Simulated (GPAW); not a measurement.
**Dielectric function and optical constants of CdS (Hawleyite)**

Aim: the dielectric function of CdS (Hawleyite), and the optical constants that follow from it.

Program: GPAW 26.7.0. Level of theory: DFT, LDA, plane-wave PAW (GPAW data sets), scalar-relativistic, RPA, optical limit. Results are calculated unless marked as measured.

Report form: the programs' logs are mostly left out.

### Step 1. Starting point

The structure is cubic, space group F-43m (No. 216). The conventional cell has a = 5.833 Å, b = 5.833 Å, c = 5.833 Å, α = 90.00°, β = 90.00°, γ = 90.00°. Cd has 4 S at 2.53 Å nearest. S has 4 Cd at 2.53 Å nearest. Farther neighbours and most contacts between anions are not listed.

### Step 2. Ground state

First the ground state: is it a metal or has it a gap?

This step: DFT, LDA, plane-wave PAW (GPAW data sets), scalar-relativistic, ground state (GPAW 26.7.0).

File gs.py:

```python
from ase import Atoms
from ase.dft.bandgap import bandgap
from gpaw import GPAW, PW, FermiDirac

atoms = Atoms(['Cd', 'S'],
              cell=[[0.000000000000, 2.916500000000, 2.916500000000],
                    [2.916500000000, 0.000000000000, 2.916500000000],
                    [2.916500000000, 2.916500000000, 0.000000000000]],
              scaled_positions=[[0.000000000000, 0.000000000000, 0.000000000000],
                                [0.750000000000, 0.750000000000, 0.750000000000]],
              pbc=[True, True, True])
atoms.calc = GPAW(mode=PW(500), xc='LDA', kpts={'size': (7, 7, 7), 'gamma': True},
                  occupations=FermiDirac(0.05), maxiter=150, txt='gs.txt')
print('energy (eV)', atoms.get_potential_energy())
print('Fermi level (eV)', atoms.calc.get_fermi_level())
print('valence electrons', atoms.calc.get_number_of_electrons())
print('gap (eV)', bandgap(atoms.calc, output=None)[0])
print('direct gap (eV)', bandgap(atoms.calc, direct=True, output=None)[0])
atoms.calc.write('gs.gpw')
```

Command:

```console
OMP_NUM_THREADS=1 python gs.py
```

The job ended after 7.5 s (1 thread of Arm Neoverse V1, shared host; peak memory 0.16 GiB).

This step gave:

| Item | Value |
| --- | --- |
| energy | -7.599 eV |
| Fermi energy | 3.784 eV |
| gap on the k-mesh | 0.8469 eV |
| direct gap on the mesh | 0.8469 eV |
| electrons | 18 |

There is a gap, 0.85 eV on this mesh (points off the mesh can give less), so no carriers' term is needed.

### Step 3. Bands for the response

The response needs many more empty bands than the density does.

This step: DFT, LDA, plane-wave PAW (GPAW data sets), scalar-relativistic, bands at fixed density (GPAW 26.7.0).

File nscf.py:

```python
from ase.dft.bandgap import bandgap
from gpaw import GPAW, FermiDirac

calc = GPAW('gs.gpw').fixed_density(kpts={'size': (11, 11, 11), 'gamma': True}, nbands=41, convergence={'bands': 35},
                                    occupations=FermiDirac(0.001), txt='nscf.txt')
print('gap (eV)', bandgap(calc, output=None)[0])
print('direct gap (eV)', bandgap(calc, direct=True, output=None)[0])
print('top band over the Fermi level (eV)', min(calc.get_eigenvalues(kpt=k)[34] for k in range(len(calc.get_ibz_k_points()))) - calc.get_fermi_level())
calc.write('full.gpw', mode='all')
```

Command:

```console
OMP_NUM_THREADS=1 python nscf.py
```

Elapsed: 96 s, on 1 thread; peak memory 0.22 GiB.

### Step 4. Dielectric function, RPA

Local fields let the induced charge screen the field inside the cell, which as a rule lowers ε, most along directions where the density is uneven.

This step: DFT, LDA, plane-wave PAW (GPAW data sets), scalar-relativistic, RPA, optical limit (GPAW 26.7.0).

File df.py:

```python
from gpaw.response.df import DielectricFunction

df = DielectricFunction('full.gpw', frequencies={'type': 'nonlinear', 'domega0': 0.03, 'omega2': 8},
                        ecut=50,
                        eta=0.2,
                        nbands=35,
                        txt='df.txt')
for direction in ['x']:
    df.get_dielectric_function(xc='RPA', direction=direction, filename=f'df_{direction}.csv')
```

Command:

```console
OMP_NUM_THREADS=1 python df.py
```

The job ended after 11 s (1 thread; peak memory 0.3 GiB).

Read-outs, printed or worked out from the files:

```
electronic dielectric constant ε∞, mean over x, y and z (by symmetry where fewer were run) : 6.747
```

Some rows of df_x.csv (energy; Re and Im without local fields; Re and Im with them):

```text
0.000000, 7.384680, 0.000000, 6.746722, -0.000000
0.555532, 7.725515, 0.480842, 7.083042, 0.479522
1.143969, 7.262767, 0.907623, 6.584988, 0.901356
1.768324, 6.939916, 1.757708, 6.208283, 1.744231
2.431988, 7.376753, 2.497718, 6.560903, 2.433198
3.138794, 7.711667, 3.133328, 6.734237, 2.940310
3.893091, 6.357104, 5.549905, 5.421426, 5.171169
4.699832, 5.716802, 5.354441, 4.421046, 4.755269
5.564682, 4.261756, 8.416915, 3.209128, 6.712217
6.494155, 1.582709, 6.427097, 1.210173, 4.587420
7.495775, -1.227102, 6.900912, 0.412726, 5.144726
8.578281, -2.317996, 3.170083, -1.401541, 3.340526
9.751884, -1.160393, 1.755797, -0.825432, 1.735504
11.028587, -0.593809, 1.676066, -0.165854, 1.464501
12.422601, -0.481220, 1.128376, -0.088375, 1.186220
13.950874, -0.040755, 1.045590, 0.216728, 0.979502
15.633783, 0.028499, 0.611277, 0.207039, 0.586872
17.496047, 0.136059, 0.470671, 0.383686, 0.549733
19.567954, 0.388686, 0.453019, 0.523178, 0.470744
```

The Im ε, E ∥ x has structure finer than the step of the table below, so its rows give means over 0.5 eV, whole bins alone (the curve runs from 0 to 19.9 eV). Peaks (eV: height): 3.98: 5.32, 5.51: 6.74.

Sum at mesh points, not converged in k; values under the direct gap are tails of Lorentzian lines. Im ε, E ∥ x against photon energy; means over each step:

photon energy (eV), Im ε, E ∥ x and a bar:
```
      0.5       0.46 
      1.0       1.12 ###
      1.5       1.74 #######
      2.0       1.80 #######
      2.5       2.46 ##########
      3.0       2.84 ############
      3.5       4.28 ####################
      4.0       4.90 #######################
      4.5       4.31 ####################
      5.0       4.57 #####################
      5.5       6.31 ##############################
      6.0       5.97 ############################
      6.5       4.70 ######################
      7.0       4.95 #######################
      7.5       5.05 ########################
      8.0       4.78 ######################
      8.5       3.61 ################
      9.0       2.61 ###########
      9.5       2.05 ########
     10.0       1.63 ######
     10.5       1.55 ######
     11.0       1.46 #####
     11.5       1.42 #####
     12.0       1.19 ####
     12.5       1.14 ####
     13.0       0.98 ###
     13.5       0.86 ##
     14.0       0.97 ###
     14.5       0.92 ##
     15.0       0.69 #
     15.5       0.59 #
     16.0       0.54 
     16.5       0.54 
     17.0       0.54 
     17.5       0.55 #
     18.0       0.50 
     18.5       0.48 
     19.0       0.45 
     19.5       0.47
```

The reflectivity at normal incidence, E ∥ x has structure finer than the step of the table below, so its rows give means over 0.5 eV, whole bins alone (the curve runs from 0 to 19.9 eV). Peaks (eV: height): 3.94: 25.2, 5.97: 29.8, 8.39: 38.2, 14.68: 18.0.

Sum at mesh points, not converged in k. The reflectivity at normal incidence, E ∥ x by photon energy; means over each step:

| photon energy (eV) | reflectivity at normal incidence, E ∥ x (%) |
| --- | --- |
| 0.5 | 20.5 |
| 1.0 | 19.8 |
| 1.5 | 20.5 |
| 2.0 | 19.8 |
| 2.5 | 21.0 |
| 3.0 | 21.6 |
| 3.5 | 23.8 |
| 4.0 | 23.9 |
| 4.5 | 21.9 |
| 5.0 | 22.7 |
| 5.5 | 28.1 |
| 6.0 | 29.1 |
| 6.5 | 25.3 |
| 7.0 | 26.0 |
| 7.5 | 29.5 |
| 8.0 | 32.3 |
| 8.5 | 37.7 |
| 9.0 | 34.5 |
| 9.5 | 34.1 |
| 10.0 | 27.7 |
| 10.5 | 24.4 |
| 11.0 | 21.3 |
| 11.5 | 21.4 |
| 12.0 | 20.9 |
| 12.5 | 19.2 |
| 13.0 | 18.8 |
| 13.5 | 14.4 |
| 14.0 | 12.9 |
| 14.5 | 16.8 |
| 15.0 | 16.3 |
| 15.5 | 12.4 |
| 16.0 | 9.86 |
| 16.5 | 7.73 |
| 17.0 | 6.60 |
| 17.5 | 6.84 |
| 18.0 | 6.31 |
| 18.5 | 5.39 |
| 19.0 | 4.71 |
| 19.5 | 4.22 |

The loss function −Im 1/ε at q → 0, E ∥ x has structure finer than the step of the table below, so its rows give means over 1 eV, whole bins alone (the curve runs from 0 to 19.9 eV). Peaks (eV: height): 13.4: 1.17, 15.3: 1.57.

Sum at mesh points, not converged in k; values under the direct gap are tails of Lorentzian lines. Loss function −Im 1/ε at q → 0, E ∥ x against energy loss; means over each step:

| energy loss (eV) | loss function −Im 1/ε at q → 0, E ∥ x |
| --- | --- |
| 1 | 0.0233 |
| 2 | 0.0437 |
| 3 | 0.0598 |
| 4 | 0.102 |
| 5 | 0.110 |
| 6 | 0.159 |
| 7 | 0.192 |
| 8 | 0.209 |
| 9 | 0.321 |
| 10 | 0.532 |
| 11 | 0.668 |
| 12 | 0.798 |
| 13 | 1.03 |
| 14 | 1.03 |
| 15 | 1.41 |
| 16 | 1.46 |
| 17 | 1.22 |
| 18 | 1.19 |
| 19 | 1.04 |

The Im ε, E ∥ x has structure finer than the step of the table below, so its rows give means over 1 eV, whole bins alone (the curve runs from 0 to 19.9 eV). Peaks (eV: height): without local fields 3.9: 5.65, 5.5: 8.48; with local fields 4.0: 5.32, 5.5: 6.74.

Sum at mesh points, not converged in k; values under the direct gap are tails of Lorentzian lines. Table of Im ε, E ∥ x by photon energy; means over each step:

| photon energy (eV) | without local fields | with local fields |
| --- | --- | --- |
| 1 | 1.12 | 1.11 |
| 2 | 1.99 | 1.96 |
| 3 | 3.31 | 3.15 |
| 4 | 4.86 | 4.55 |
| 5 | 5.91 | 4.95 |
| 6 | 7.70 | 5.83 |
| 7 | 7.12 | 4.90 |
| 8 | 5.22 | 4.62 |
| 9 | 2.58 | 2.66 |
| 10 | 1.79 | 1.69 |
| 11 | 1.63 | 1.47 |
| 12 | 1.23 | 1.24 |
| 13 | 0.921 | 0.978 |
| 14 | 0.963 | 0.944 |
| 15 | 0.673 | 0.709 |
| 16 | 0.573 | 0.553 |
| 17 | 0.517 | 0.547 |
| 18 | 0.377 | 0.502 |
| 19 | 0.394 | 0.460 |

From ε follow the optical constants at some laser and lamp lines:

| wavelength (nm) | n | k | R (%) | 1/α |
| --- | --- | --- | --- | --- |
| 1550 | 2.65 | 0.249 | 20.8 | 496 nm |
| 1064 | 2.58 | 0.176 | 19.7 | 481 nm |
| 800 | 2.58 | 0.414 | 20.5 | 154 nm |
| 633 | 2.54 | 0.341 | 19.6 | 148 nm |
| 532 | 2.61 | 0.414 | 20.9 | 102 nm |
| 450 | 2.55 | 0.522 | 20.8 | 69 nm |
| 365 | 2.68 | 0.839 | 24.7 | 35 nm |

Below the direct gap, k and the depth come from the tails of the Lorentzian lines, not from transitions.

Rows near the edge hang on the gap, which this functional as a rule makes too small, and phonon-assisted absorption is left out.

### Step 5. What came out

```json
{
  "electronic dielectric constant ε∞, mean over x, y and z (by symmetry where fewer were run) (RPA)": "6.75"
}
```

In words: At this level (LDA, RPA) CdS has ε∞ = 6.75 and n = 2.65 at 1550 nm. On the mesh the gap is 0.85 eV and the least direct gap 0.85 eV. Local fields change the static value along x from 7.38 to 6.75 (-9 %). Excitons and phonon-assisted transitions are missing; LDA gaps are as a rule too small, which pulls the onset down and ε∞ up. In this version of GPAW the matrix elements of the optical limit are incomplete, which can lower ε − 1 by up to a tenth where first-row anions or d states rule, and shift it by more in d metals. The sum runs over mesh points 0.17 Å⁻¹ apart with no interpolation, so peaks are partly noise of the mesh; over so small a direct gap single mesh points weigh heavily, so ε∞, n and their changes from run to run can be far off.

[Machine, clock and banner lines and Python warnings are left out of the logs.]

[Logs are printed without paths, hosts, clocks, repeated set-up lines and the standing remarks that a program may print on its own settings, such as how far it seeks lower states.]

[Hosts, paths, dates, database ids (printed as entryN), source tags and the programs' standing remarks are cut or masked in the printed files.]
